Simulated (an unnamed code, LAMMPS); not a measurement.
**Zn40S29Se11 with crystalline order left by the classical run (80 atoms) in motion**

Wanted: a short trajectory of Zn40S29Se11 with crystalline order left by the classical run (80 atoms) with its pair distributions.

Method: Kohn-Sham DFT, LDA, PAW (set soft_2), plane waves, in the unnamed code.

## (1) Starting point

The cell holds 80 atoms: 40 Zn, 29 S and 11 Se. Cell: a = 11.843 Å, b = 11.843 Å, c = 11.843 Å, α = 90.0°, β = 90.0°, γ = 90.0°. 80 atoms (40 Zn, 29 S, 11 Se) placed at random at 4.41 g/cm³, melted at 2500 K for 10 ps at fixed volume with the Stillinger-Weber II-VI potential (Zhou et al., Phys. Rev. B 88, 085309 (2013)). Quenched from 2500 K to 300 K at 4 K/ps and fixed volume, annealed at 800 K for 50 ps, held 5 ps.

What the set-up can't give: The quench rate of 4 K/ps far exceeds what a furnace or splat quench reaches, so expect more defects and frozen-in strain than in a real sample. The starting topology of bonds comes from the classical model. The Brillouin zone is sampled at Γ only, in a cell whose shortest periodic width is 12 Å.

## (2) Making the structure

A classical potential makes the cell.

This step: classical MD, Stillinger-Weber II-VI potential (Zhou et al., Phys. Rev. B 88, 085309 (2013)) (LAMMPS 22 Jul 2025 - Update 4).

Contents of in.lmp:

```
# melt-quench of Zn40S29Se11
units metal
atom_style atomic
boundary p p p
region box block 0 11.8432 0 11.8432 0 11.8432
create_box 3 box
mass 1 65.3800   # Zn
mass 2 32.0600   # S
mass 3 78.9710   # Se
create_atoms 1 random 40 812914 NULL overlap 1.98 maxtry 2000
create_atoms 2 random 29 812921 NULL overlap 1.98 maxtry 2000
create_atoms 3 random 11 812928 NULL overlap 1.98 maxtry 2000
pair_style sw
pair_coeff * * CdTeZnSeHgS0.sw Zn S Se
neigh_modify delay 0 every 1 check yes
thermo_style custom step time temp pe press density
thermo_modify norm yes
timestep 0.001
thermo 100
min_style cg
minimize 1e-4 1e-4 200 2000
reset_timestep 0
velocity all create 2500 812915 mom yes dist gaussian
fix lim all nve/limit 0.05
fix lan all langevin 2500 2500 0.1 812916 zero yes
thermo 500
run 1000 post no
unfix lim
unfix lan
thermo 1666
fix md all nvt temp 2500 2500 0.1
run 10000 post no
unfix md
thermo 55000
# [... 12 lines left out ...]
fix md all nvt temp 800 300 0.1
run 10000 post no
unfix md
thermo 2500
fix md all nvt temp 300 300 0.1
run 5000 post no
unfix md
write_dump all custom glass.dump id type xs ys zs modify sort id
```

On the command line:

```bash
lmp -in in.lmp -log none -nocite
```

Numbers of over 12 decimals in the logs are rounded to 6 here.

What it wrote:

```text
LAMMPS (22 Jul 2025 - Update 4)
Created orthogonal box = (0 0 0) to (11.8432 11.8432 11.8432)
Created 40 atoms
Created 29 atoms
Created 11 atoms
   Step          Time           Temp          PotEng         Press         Density
         0   0              0              0.39783686     651777.58      4.4120143
       100   0.1            0             -2.4408074      13783.665      4.4120143
       129   0.129          0             -2.4690988      5971.2676      4.4120143
Minimization stats:
  Stopping criterion = energy tolerance
  Energy initial, next-to-last, final =
     0.397836862828444  -2.46885662096045  -2.46909877156171
  Force two-norm initial, final = 124.16532 0.6049883
  Iterations, force evaluations = 129 200
   Step          Time           Temp          PotEng         Press         Density
         0   0              2500          -2.4690988      22386.372      4.4120143
[... 13 lines left out ...]
   Step          Time           Temp          PotEng         Press         Density
[... 12 lines left out ...]
   Step          Time           Temp          PotEng         Press         Density
[... 4 lines left out ...]
   Step          Time           Temp          PotEng         Press         Density
[... 8 lines left out ...]
   Step          Time           Temp          PotEng         Press         Density
[... 4 lines left out ...]
   Step          Time           Temp          PotEng         Press         Density
    626000   626            259.99721     -2.9016708      7783.1966      4.4120143
    627500   627.5          358.46532     -2.8992937      8867.0372      4.4120143
    630000   630            338.4935      -2.8971393      6668.5332      4.4120143
    631000   631            293.80139     -2.9066023      6173.2532      4.4120143
```

## (3) Dynamics started at 300 K

A Nosé–Hoover thermostat steers the temperature while disturbing the dynamics little. The time step is 2.0 fs.

Contents of input.yaml:

```yaml
crystal:
  lattice:
    - [11.8432, 0.0, 0.0]
    - [0.0, 11.8432, 0.0]
    - [0.0, 0.0, 11.8432]
  atoms:
    - { symbol: Zn, position: [0.45983, 0.50851, 0.17046] }
    - { symbol: Zn, position: [0.4658, 0.00815, 0.1514] }
    - { symbol: Zn, position: [0.36049, 0.74487, 0.36156] }
    - { symbol: Zn, position: [0.16322, 0.49247, 0.26216] }
    - { symbol: Zn, position: [0.96049, 0.49812, 0.65073] }
    - { symbol: Zn, position: [0.1617, 0.01197, 0.25733] }
    - { symbol: Zn, position: [0.67092, 0.2471, 0.26814] }
    - { symbol: Zn, position: [0.57342, 0.75817, 0.9547] }
    - { symbol: Zn, position: [0.54827, 0.25408, 0.94477] }
    - { symbol: Zn, position: [0.45875, 0.2483, 0.65548] }
    - { symbol: Zn, position: [0.36286, 0.50284, 0.856] }
    - { symbol: Zn, position: [0.56553, 0.99371, 0.44504] }
    - { symbol: Zn, position: [0.2624, 0.49927, 0.55464] }
    - { symbol: Zn, position: [0.56084, 0.49188, 0.45315] }
    - { symbol: Zn, position: [0.07802, 0.49548, 0.95784] }
    - { symbol: Zn, position: [0.78028, 0.99715, 0.05768] }
    - { symbol: Zn, position: [0.26456, 0.75127, 0.06701] }
    - { symbol: Zn, position: [0.96109, 0.24912, 0.16727] }
    - { symbol: Zn, position: [0.16712, 0.25739, 0.75119] }
    - { symbol: Zn, position: [0.86852, 0.99473, 0.35795] }
    - { symbol: Zn, position: [0.2543, 0.25256, 0.05542] }
    - { symbol: Zn, position: [0.05258, 0.24103, 0.45187] }
    - { symbol: Zn, position: [0.75266, 0.74648, 0.5534] }
    - { symbol: Zn, position: [0.6626, 0.50913, 0.75311] }
    - { symbol: Zn, position: [0.17111, 0.74819, 0.75011] }
    - { symbol: Zn, position: [0.86627, 0.74282, 0.85372] }
    - { symbol: Zn, position: [0.074, 0.00825, 0.95184] }
    - { symbol: Zn, position: [0.86418, 0.24857, 0.8498] }
    - { symbol: Zn, position: [0.85998, 0.49351, 0.36088] }
    - { symbol: Zn, position: [0.26949, 0.00224, 0.55767] }
    - { symbol: Zn, position: [0.96494, 0.00209, 0.64846] }
    - { symbol: Zn, position: [0.76797, 0.5035, 0.0565] }
    - { symbol: Zn, position: [0.66881, 0.75205, 0.25942] }
    - { symbol: Zn, position: [0.76362, 0.25453, 0.56491] }
    - { symbol: Zn, position: [0.97079, 0.74313, 0.15858] }
    - { symbol: Zn, position: [0.35916, 0.25786, 0.35062] }
    - { symbol: Zn, position: [0.05902, 0.73844, 0.44233] }
    - { symbol: Zn, position: [0.65196, 0.9916, 0.76239] }
    - { symbol: Zn, position: [0.36458, 0.00453, 0.85546] }
    - { symbol: Zn, position: [0.45576, 0.74677, 0.6517] }
    - { symbol: S, position: [0.21553, 0.87241, 0.90393] }
    - { symbol: S, position: [0.22118, 0.37468, 0.90311] }
    - { symbol: S, position: [0.51761, 0.63285, 0.31609] }
    - { symbol: S, position: [0.7205, 0.86922, 0.4065] }
    - { symbol: S, position: [0.71486, 0.37123, 0.41561] }
    - { symbol: S, position: [0.81643, 0.62243, 0.20761] }
    - { symbol: S, position: [0.5137, 0.38465, 0.80087] }
    - { symbol: S, position: [0.40095, 0.13046, 0.99985] }
    - { symbol: S, position: [0.60326, 0.61832, 0.60659] }
    - { symbol: S, position: [0.30908, 0.62231, 0.7022] }
    - { symbol: S, position: [0.01435, 0.127, 0.79862] }
    - { symbol: S, position: [0.51118, 0.12753, 0.31084] }
    - { symbol: S, position: [0.21188, 0.62282, 0.40811] }
    - { symbol: S, position: [0.81779, 0.12742, 0.21676] }
    - { symbol: S, position: [0.12334, 0.61594, 0.10741] }
    - { symbol: S, position: [0.02093, 0.87732, 0.30344] }
    - { symbol: S, position: [0.80992, 0.38677, 0.70634] }
    - { symbol: S, position: [0.4091, 0.36834, 0.50168] }
    - { symbol: S, position: [0.90372, 0.62998, 0.50823] }
    - { symbol: S, position: [0.11078, 0.1275, 0.11205] }
    - { symbol: S, position: [0.90384, 0.1283, 0.50648] }
    - { symbol: S, position: [0.30595, 0.12698, 0.70613] }
    - { symbol: S, position: [0.41752, 0.87662, 0.50236] }
    - { symbol: S, position: [0.3099, 0.38261, 0.19767] }
    - { symbol: S, position: [0.71626, 0.62582, 0.90753] }
    - { symbol: S, position: [0.11246, 0.37683, 0.59798] }
    - { symbol: S, position: [0.21288, 0.12427, 0.41137] }
    - { symbol: S, position: [0.50383, 0.8695, 0.80203] }
    - { symbol: S, position: [0.01225, 0.37207, 0.30948] }
    - { symbol: Se, position: [0.42123, 0.63211, 0.01276] }
    - { symbol: Se, position: [0.8118, 0.8718, 0.70299] }
    - { symbol: Se, position: [0.9218, 0.3792, 0.00643] }
    - { symbol: Se, position: [0.02419, 0.62047, 0.80996] }
    - { symbol: Se, position: [0.61114, 0.37907, 0.10823] }
    - { symbol: Se, position: [0.60953, 0.11524, 0.60269] }
    - { symbol: Se, position: [0.92716, 0.87381, 0.99541] }
    - { symbol: Se, position: [0.70879, 0.12263, 0.9087] }
    - { symbol: Se, position: [0.62125, 0.88876, 0.10658] }
    - { symbol: Se, position: [0.31845, 0.88222, 0.21515] }
    - { symbol: Se, position: [0.11452, 0.87099, 0.59459] }
kpoints:
  mp_grid: { grid: [1, 1, 1] }
hamiltonian:
  xc: lda
scf:
  occupations: { method: gaussian, width: 0.05 }
output:
  forces: true
md:
  timestep: 2.0
  n_steps: 58
  ensemble: nvt_nose_hoover
  temperature: 300
  initial_velocities: maxwell_boltzmann
  seed: 3887
```

On the command line:

```bash
dft run input.yaml --threads 4 --pin off --max-ram 8192MiB --backend cpu --events-out ev --progress --plain --runs-dir out
```

What it wrote:

```text
Warning: md: disabling space-group detection — thermal motion breaks the input geometry's symmetry, so no spatial operation reduces the k-mesh or symmetrises the density; time reversal is kept, so that k and −k are solved as one point where they differ and the mesh holds both, and exact exchange and, on two spinor components, a DFT+U term hold to it where the run has them: [...]
Engine: dft, aarch64-unknown-linux-gnu
Pseudopotentials: kind: paw
Pseudopotential: Zn, paw, valence charge 12, recommended cutoff 420 eV (normal), Zn.paw
Pseudopotential: S, paw, valence charge 6, recommended cutoff 420 eV (normal), S.paw
Pseudopotential: Se, paw, valence charge 16, recommended cutoff 420 eV (normal), Se.paw
Functional definition: SPW92
  exchange = slater_x
  correlation = pw_c
Crystal: 80 atoms, lattice volume = 1661.144 Å³
Basis set: ecut = 420 eV, 32423 PW (Γ)
Bands: 498, of which v1, the nominal top of the filled ones, is band 415 counted from 1 (414 counted from 0)
Symmetry: 1 space group operations
k-points: 1
Non-local potential: Zn, projectors of the file, l = 0: 2, l = 1: 2, l = 2: 3, l = 3: 1
Non-local potential: S, projectors of the file, l = 0: 2, l = 1: 2, l = 2: 2
Non-local potential: Se, projectors of the file, l = 0: 2, l = 1: 2, l = 2: 3, l = 3: 1
PAW form: soft (Blöchl's): semilocal exchange-correlation on the pseudo side does not see the compensation charge
PAW frozen core: Zn, regenerated for the run's functional, and the local potential with it (the file was generated under x = pbe(κ = 0.804, μ = 0.219515), c = pbe(β = 0.066725))
PAW frozen core: S, regenerated for the run's functional, and the local potential with it (the file was generated under x = pbe(κ = 0.804, μ = 0.219515), c = pbe(β = 0.066725))
PAW frozen core: Se, regenerated for the run's functional, and the local potential with it (the file was generated under x = pbe(κ = 0.804, μ = 0.219515), c = pbe(β = 0.066725))
PAW one-centre angular grid: Zn, 590 points (default); XC on 64 Gauss nodes
PAW one-centre angular grid: S, 110 points (default); XC on 64 Gauss nodes
PAW one-centre angular grid: Se, 590 points (default); XC on 64 Gauss nodes
Initial density: superposition of atomic densities (neutral atoms: chi_scale 0, normalization atom), corrected by the library's trained network
Initial wavefunctions: pseudopotential atomic-orbital guess
Functional: x = slater, c = lda
SCF iter   1: F=—  HF=-214338.944381 eV  |F-HF|=—  |Δ(HF+E_count)|=         —  Δρ=6.63e-3  dr2=6.80e-1  ethr=1.77e-3  ⟨swp⟩=6.0  Hψ=2049  notcnv=0  defer=26
preconditioner: auto → Resta (q_TF=auto, 2.430 Å⁻¹)  ε∞=6.6  [insulator: Δε(μ)=1.219 eV  Ē_g=10.375 eV  σ=0.050 eV  W_gap=1.00  n_scr=388 (ndim 8)  ℏωp=24.4 eV  f_vac=0.046  D(μ)=0.00/eV (n_scr^D=0)  ε∞_Penn≈6.6]
SCF iter   2: F=—  HF=-214338.772302 eV  |F-HF|=—  |Δ(HF+E_count)|=   1.72e-1  Δρ=2.91e-3  dr2=1.56e-1  ethr=8.20e-5  ⟨swp⟩=3.0  Hψ=908  notcnv=0  defer=71
SCF iter   3: F=—  HF=-214338.741053 eV  |F-HF|=—  |Δ(HF+E_count)|=   3.12e-2  Δρ=1.98e-3  dr2=3.31e-2  ethr=1.88e-5  ⟨swp⟩=2.0  Hψ=781  notcnv=0  defer=71
SCF iter   4: F=—  HF=-214338.724600 eV  |F-HF|=—  |Δ(HF+E_count)|=   1.65e-2  Δρ=4.42e-4  dr2=2.70e-3  ethr=3.98e-6  ⟨swp⟩=2.0  Hψ=714  notcnv=0  defer=71
SCF iter   5: F=—  HF=-214338.724412 eV  |F-HF|=—  |Δ(HF+E_count)|=   1.88e-4  Δρ=9.17e-5  dr2=1.66e-4  ethr=3.25e-7  ⟨swp⟩=3.0  Hψ=834  notcnv=0  defer=71
SCF iter   6: F=—  HF=-214338.724459 eV  |F-HF|=—  |Δ(HF+E_count)|=   4.70e-5  Δρ=5.04e-5  dr2=3.28e-5  ethr=2.00e-8  ⟨swp⟩=2.0  Hψ=834  notcnv=0  defer=71
SCF iter   7: F=—  HF=-214338.724408 eV  |F-HF|=—  |Δ(HF+E_count)|=   5.10e-5  Δρ=2.23e-5  dr2=6.22e-6  ethr=3.95e-9  ⟨swp⟩=2.0  Hψ=834  notcnv=0  defer=71
SCF iter   8: F=—  HF=-214338.724407 eV  |F-HF|=—  |Δ(HF+E_count)|=   1.64e-6  Δρ=5.58e-6  dr2=5.62e-7  ethr=7.49e-10  ⟨swp⟩=2.0  Hψ=834  notcnv=0  defer=71
[...]
md step     5: t =    10.00 fs  T =   271.1 K  F+E_penalty+E_count = -214338.42829007 eV  E_kin = 2.768578 eV  conserved = -214335.66031173 eV  (2 SCF iters)
md step     7: t =    14.00 fs  T =   251.0 K  F+E_penalty+E_count = -214338.22066930 eV  E_kin = 2.562642 eV  conserved = -214335.65992133 eV  (2 SCF iters)
md step     9: t =    18.00 fs  T =   229.4 K  F+E_penalty+E_count = -214337.99715588 eV  E_kin = 2.342018 eV  conserved = -214335.65951249 eV  (2 SCF iters)
md step    11: t =    22.00 fs  T =   208.9 K  F+E_penalty+E_count = -214337.78405696 eV  E_kin = 2.133269 eV  conserved = -214335.65912470 eV  (3 SCF iters)
md step    13: t =    26.00 fs  T =   192.0 K  F+E_penalty+E_count = -214337.60591629 eV  E_kin = 1.961072 eV  conserved = -214335.65882073 eV  (3 SCF iters)
md step    15: t =    30.00 fs  T =   180.7 K  F+E_penalty+E_count = -214337.48194571 eV  E_kin = 1.844747 eV  conserved = -214335.65865581 eV  (3 SCF iters)
md step    17: t =    34.00 fs  T =   175.8 K  F+E_penalty+E_count = -214337.42250525 eV  E_kin = 1.794844 eV  conserved = -214335.65866553 eV  (3 SCF iters)
md step    19: t =    38.00 fs  T =   177.3 K  F+E_penalty+E_count = -214337.42687977 eV  E_kin = 1.810994 eV  conserved = -214335.65884454 eV  (3 SCF iters)
md step    21: t =    42.00 fs  T =   184.3 K  F+E_penalty+E_count = -214337.48355778 eV  E_kin = 1.882167 eV  conserved = -214335.65914125 eV  (4 SCF iters)
md step    23: t =    46.00 fs  T =   194.8 K  F+E_penalty+E_count = -214337.57328511 eV  E_kin = 1.989586 eV  conserved = -214335.65947900 eV  (2 SCF iters)
md step    25: t =    50.00 fs  T =   206.8 K  F+E_penalty+E_count = -214337.67389040 eV  E_kin = 2.111387 eV  conserved = -214335.65977495 eV  (2 SCF iters)
[...]
md step    51: t =   102.00 fs  T =   203.8 K  F+E_penalty+E_count = -214337.26526453 eV  E_kin = 2.081603 eV  conserved = -214335.65873012 eV  (4 SCF iters)
md step    53: t =   106.00 fs  T =   212.4 K  F+E_penalty+E_count = -214337.32739240 eV  E_kin = 2.169160 eV  conserved = -214335.65890935 eV  (3 SCF iters)
md step    55: t =   110.00 fs  T =   223.6 K  F+E_penalty+E_count = -214337.41590303 eV  E_kin = 2.283184 eV  conserved = -214335.65913348 eV  (3 SCF iters)
md step    57: t =   114.00 fs  T =   235.9 K  F+E_penalty+E_count = -214337.51558412 eV  E_kin = 2.408462 eV  conserved = -214335.65935188 eV  (3 SCF iters)
md step    58: t =   116.00 fs  T =   241.9 K  F+E_penalty+E_count = -214337.56477899 eV  E_kin = 2.470436 eV  conserved = -214335.65944751 eV  (7 SCF iters)
SCF converged after 7 iterations
Free energy (F): -214337.564779 eV
Harris-Foulkes:  -214337.564779 eV  (|F-HF|=7.26e-8)
Internal energy: -214337.564779 eV  (E = F + TS)
E sigma→0 (E₀):  -214337.564779 eV
Fermi energy:    6.503048 eV
--- Per-component energies (eV) ---
  E_band       = -4488.110065
  E_kinetic    = 9663.613432
  E_local      = -111872.541751  (includes V_loc(G=0)·N_el)
  E_nonlocal   = 19056.888066
  E_hartree    = 49088.740657
  E_xc         = -9333.209664
  E_vxc        = -5746.182952  (∫ρ·V_xc dr)
  E_paw        = -106862.333832  (= ΣΔE_a)
  E_vpaw       = -13767.350568  (= ΣTr[D̂ρ^β])
  E_aug_tail   = -0.021085  (compensation charges beyond the density's cutoff)
  E_ewald      = -64169.819969
  E_core_change = 91.119366  (= ΣΔE_core)
  E_smearing   = -0.000000  (= −TS)
  E_closure    = 0.000000  (closes the sum)
  Σ components = -214337.564779   (vs F -214337.564779, Δ=0.00e0)
--- Forces (eV/Å), atoms counted from 1 ---
  atom   1  Zn    -0.18020686     0.64473289     0.27976081
  atom   2  Zn    -0.21637457    -0.38110412     0.01479349
  atom   3  Zn    -0.29434460     0.03515934    -0.16692878
  atom   4  Zn     0.17088285    -0.38167871     0.54061396
  atom   5  Zn     0.01800743     0.26298401    -0.15065870
  atom   6  Zn    -0.47682436     0.36526368    -0.08758400
  atom   7  Zn    -0.24562920     0.45883894     0.19505348
  atom   8  Zn    -0.18311537    -0.39552392    -0.43818878
  atom   9  Zn    -0.06867496     0.12810864    -0.08470356
  atom  10  Zn    -0.17269852    -0.20094241     0.54839348
  atom  11  Zn    -0.00595560    -0.06667492     0.43837523
  atom  12  Zn     0.12351659    -0.40694410    -0.01210672
  atom  13  Zn     0.34533553     0.29796418    -0.23144045
  atom  14  Zn    -0.27667222    -0.26808186    -0.39000780
[...]
atom  79  Se     0.25704599    -0.60768096    -0.33492034
  atom  80  Se    -0.36137455    -0.28291504    -0.09582143
  max |Σ_I F_I| component: 3.03e-5 eV/Å
--- MD trajectory: 58 steps, t = 0.0 → 116.0 fs ---
  final state: T = 241.9 K   F+E_penalty+E_count = -214337.56477899 eV   E_kin = 2.470436 eV
  conserved energy: peak-to-peak 2.306e-3 eV (2.883e-5 eV/atom) over 116.0 fs
```

Elapsed: 12 min, on 4 threads of Arm Neoverse V2, shared host; peak memory 2.5 GiB.

In the SCF lines HF is the Harris–Foulkes energy and dr2 the Hartree energy of the density residual, in eV; the loop may stop once dr2 is under the threshold and the program's other checks hold. Hψ counts applications of the Hamiltonian.

The program notes that it switched symmetry off.

Rows from the run:

```csv
time (fs),T (K),potential (meV/atom),conserved (meV/atom)
0.0,300,0.0,0.00
8.0,280,2.6,0.01
16.0,240,7.7,0.02
24.0,200,12.9,0.02
30.0,181,15.5,0.03
38.0,177,16.2,0.03
46.0,195,14.4,0.02
54.0,218,12.0,0.01
62.0,234,10.7,0.01
70.0,236,11.3,0.01
78.0,225,13.4,0.02
86.0,209,16.3,0.02
92.0,200,17.9,0.03
100.0,201,18.5,0.03
108.0,218,16.9,0.02
116.0,242,14.5,0.02
```

Mean square displacement from the first frame to the last: Zn 0.042 Å², S 0.019 Å², Se 0.039 Å².

The mean square displacement by time lag:

| time lag (fs) | S (Å²) | Se (Å²) | Zn (Å²) |
| --- | --- | --- | --- |
| 2.0 | 6.5e-5 | 3.2e-5 | 3.3e-5 |
| 4.0 | 2.6e-4 | 1.3e-4 | 1.3e-4 |
| 6.0 | 5.8e-4 | 2.9e-4 | 2.9e-4 |
| 8.0 | 0.00101 | 5.1e-4 | 5.1e-4 |
| 10.0 | 0.00155 | 7.9e-4 | 8.0e-4 |
| 12.0 | 0.00220 | 0.00113 | 0.00114 |
| 16.0 | 0.00378 | 0.00200 | 0.00200 |
| 18.0 | 0.00469 | 0.00252 | 0.00251 |
| 20.0 | 0.00567 | 0.00309 | 0.00307 |
| 22.0 | 0.00671 | 0.00371 | 0.00368 |
| 24.0 | 0.00781 | 0.00438 | 0.00433 |
| 26.0 | 0.00895 | 0.00511 | 0.00503 |
| 30.0 | 0.0113 | 0.00668 | 0.00653 |
| 32.0 | 0.0125 | 0.00753 | 0.00734 |
| 34.0 | 0.0138 | 0.00842 | 0.00818 |
| 36.0 | 0.0150 | 0.00934 | 0.00904 |
| 38.0 | 0.0162 | 0.0103 | 0.00992 |
| 40.0 | 0.0174 | 0.0113 | 0.0108 |
| 44.0 | 0.0198 | 0.0133 | 0.0127 |
| 46.0 | 0.0209 | 0.0143 | 0.0136 |
| 48.0 | 0.0220 | 0.0154 | 0.0146 |
| 50.0 | 0.0231 | 0.0165 | 0.0156 |
| 52.0 | 0.0240 | 0.0175 | 0.0165 |
| 54.0 | 0.0249 | 0.0186 | 0.0175 |
| 58.0 | 0.0266 | 0.0208 | 0.0195 |

Over the second half of 116 fs the temperature averages 220 K with swings of 14 K r.m.s. The conserved energy stays within 0.029 meV/atom, peak to peak. From first frame to last Zn has the largest mean square displacement, 0.042 Å² at the end; the farthest move is 0.41 Å. The mean temperature of 220 K lies well off the 300 K of the input, so the thermostat hasn't yet brought the run to equilibrium. The run spans 0.12 ps, too short for its means to be equilibrium values.

[end of part 1 of 2]

[Logs are printed without paths, hosts, clocks, repeated set-up lines and the standing remarks that a program may print on its own settings, such as how far it seeks lower states.]

[Hosts, paths, dates, database ids (printed as entryN), source tags and the programs' standing remarks are cut or masked in the printed files.]
